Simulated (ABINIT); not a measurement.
# A GW run on SrNiF6 (R-3m) in ABINIT, with inputs changed

Aim: change inputs of a GW run on SrNiF6 (R-3m) and see what moves.

Method: LDA and many-body steps on it, plane waves, in ABINIT 10.8.3.

Report form: the programs' logs are mostly left out.

## Step 1: Starting point

The structure is trigonal, space group R-3m (No. 166). The conventional cell has a = 7.074 Å, b = 7.074 Å, c = 6.656 Å, α = 90.00°, β = 90.00°, γ = 120.00°. Sr has 12 F at 2.61 to 2.72 Å nearest. Ni has 6 F at 1.80 Å nearest. Nearest to F lie 1 Ni at 1.80 Å and 2 Sr at 2.61 to 2.72 Å. Farther neighbours and most contacts between anions are not listed.

As a file:

```cif
data_structure
_symmetry_space_group_name_H-M 'P 1'
_symmetry_Int_Tables_number 1
_cell_length_a 4.6479
_cell_length_b 4.6479
_cell_length_c 4.6479
_cell_angle_alpha 99.103
_cell_angle_beta 99.103
_cell_angle_gamma 99.103
_cell_volume 96.15
loop_
_atom_site_label
_atom_site_type_symbol
_atom_site_fract_x
_atom_site_fract_y
_atom_site_fract_z
_atom_site_occupancy
Sr1 Sr 0.50000 0.50000 0.50000 1
Ni2 Ni 0.00000 0.00000 0.00000 1
F3 F 0.27600 0.91600 0.27600 1
F4 F 0.27600 0.27600 0.91600 1
F5 F 0.91600 0.27600 0.27600 1
F6 F 0.72400 0.08400 0.72400 1
F7 F 0.08400 0.72400 0.72400 1
F8 F 0.72400 0.72400 0.08400 1
```

The cell and positions come from the Crystallography Open Database and are kept as given unless a step says otherwise.

## Step 2: Screening, 2×2×2 mesh, 98 bands, screening to 114.3 eV

This step: ABINIT 10.8.3; RPA screening on LDA, plane waves, norm-conserving pseudopotentials.

The RPA dielectric matrix is built and inverted for each q.

The input, run.abi:

```
acell 3*1.0 Angstrom
rprim 
  3.536999999979 2.042087902112 2.218666666700
  -3.536999999979 2.042087902112 2.218666666700
  -0.000000000000 -4.084175804224 2.218666666700
ntypat 3
znucl 38 28 9
natom 8
typat 1 2 3 3 3 3 3 3
xred 
  0.500000000000 0.500000000000 0.500000000000
  0.000000000000 0.000000000000 0.000000000000
  0.276000000000 0.916000000000 0.276000000000
  0.276000000000 0.276000000000 0.916000000000
  0.916000000000 0.276000000000 0.276000000000
  0.724000000000 0.084000000000 0.724000000000
  0.084000000000 0.724000000000 0.724000000000
  0.724000000000 0.724000000000 0.084000000000
pp_dirpath "pseudos"
pseudos "Sr.upf, Ni.upf, F.upf"
ecut 45
ngkpt 2 2 2
nshiftk 1
shiftk 0 0 0
kptopt 1
chksymbreak 0
istwfk *1
occopt 1
irdwfk 1
optdriver 3
nband 98
ecuteps 4.2
inclvkb 2
awtr 1
symchi 1
indata_prefix "in"
outdata_prefix "out"
tmpdata_prefix "tmp"
```

The run is started by

```console
OMP_NUM_THREADS=1 mpirun -n 4 abinit run.abi > log
```

It took 51 s on 4 MPI ranks of Arm Neoverse N1, shared host; peak memory 1.3 GiB; 3.4 min of CPU time.

Numbers from this step:

| Property | Result |
| --- | --- |
| ε∞ with local fields, on this mesh, along the program's q direction | 3.666 |
| the same without local fields | 4.579 |
| plasma frequency | 31.68 eV |
| plane waves in the screening matrix | 255 |

Local fields lower ε∞ by 20 %. On a Γ-centred mesh this coarse the value itself is usually too large, while a short band sum pulls it down.

## Step 3: Base

The self-energy is evaluated for the states that the input lists, and the levels follow from it, in one-shot runs by the linearised quasiparticle equation.

This step: G0W0 on LDA, plane waves, norm-conserving pseudopotentials.

run.abi, as its differences from that of step 2:

```diff
@@ -29,8 +29,17 @@
 irdwfk 1
-optdriver 3
+optdriver 4
 nband 98
+gwcalctyp 0
+ecutsigx 45
+symsigma 1
+nkptgw 2
+kptgw 
+  0.5000000000 0.5000000000 0.0000000000
+  0.0000000000 0.0000000000 0.0000000000
+bdgw 
+  34 37
+  34 37
 ecuteps 4.2
-inclvkb 2
-awtr 1
-symchi 1
+irdscr 1
+ppmodel 1
 indata_prefix "in"
```

Run time: 12 s. Hardware: 4 MPI ranks; peak memory 0.98 GiB; 50 s of CPU time.

This step gave:

```yaml
g0w0_gap_on_the_points_computed: 3.476 eV
starting_gap_on_the_mesh: 0.9919 eV
k_of_the_valence_top: 0.5, 0.5, 0
k_of_the_conduction_bottom: 0.5, 0.5, 0
z_at_the_valence_top: 0.737
z_at_the_conduction_bottom: 0.736
least_direct_g0w0_gap_on_the_computed_points: 3.476 eV
```

The gap on the mesh goes from 0.99 eV to 3.48 eV, a correction of +2.48 eV.

## Step 4: Unknown plasmon-pole model

run.abi, as its differences from that of step 3:

```diff
@@ -43,3 +43,3 @@
 irdscr 1
-ppmodel 1
+ppmodel 7
 indata_prefix "in"
```

Elapsed: 4.8 s, on 4 MPI ranks; peak memory 0.22 GiB.

The run stopped with an error after 4.8 s.

The program's words: Wrong ppm%model: 7

The fault put into this input: unknown plasmon-pole model.

## Step 5: Side by side

Times are wall times on 4 MPI ranks of Arm Neoverse N1, shared host, good to a factor of about two. A run's time includes the screening step that it read.

```csv
run,mesh,bands,screening cutoff (eV),DFT gap (eV),gap on the mesh (eV),direct (eV),ε∞ used,time
base,2×2×2,98,114.3,0.992,3.476,3.476,3.67,64 s
```

## Step 6: What came out

```json
{"base": "3.476 eV", "known limits": "not at the basis limit; no spin polarisation; d states lean on the start; no spin-orbit coupling; coarse k mesh"}
```

Bands and cutoff are finite, so the gap is not at the basis limit. The miss can reach some tenths of an eV and take either sign; the mesh is an error of its own. In the G0W0 run levels were corrected at 2 k points alone, so a gap called «on the mesh» is the least over those, and an edge elsewhere would be missed. The 2×2×2 mesh is coarse for this cell, which bears on the long-range parts of exchange and screening. The runs have no spin polarisation. For a closed low-spin shell that is the natural state; where a d or f shell is open it is a constraint, and the gap is then not the crystal's own. With d states at the gap, one-shot GW leans hard on its start. The many-body steps are scalar-relativistic: spin-orbit coupling is not in them.

[Paths, hosts, dates, memory and timing lines, banners, echoed tables and standing remarks are left out of the program output.]

[Logs are printed without paths, hosts, clocks, repeated set-up lines and the standing remarks that a program may print on its own settings, such as how far it seeks lower states.]

[Runs of the session that timed out or met a known fault of the program may be left out.]

[Hosts, paths, dates, database ids (printed as entryN), source tags and the programs' standing remarks are cut or masked in the printed files.]

[G0W0 gaps are taken among the corrected bands and points alone; a level outside them can change the order at an edge.]

[Where the unnamed code stands beside ABINIT at settings called matched, ABINIT's density can come from a denser mesh and the files from another edition; pairs whose starting gaps differed by over 0.03 eV were left out, so agreement reads better than it is.]
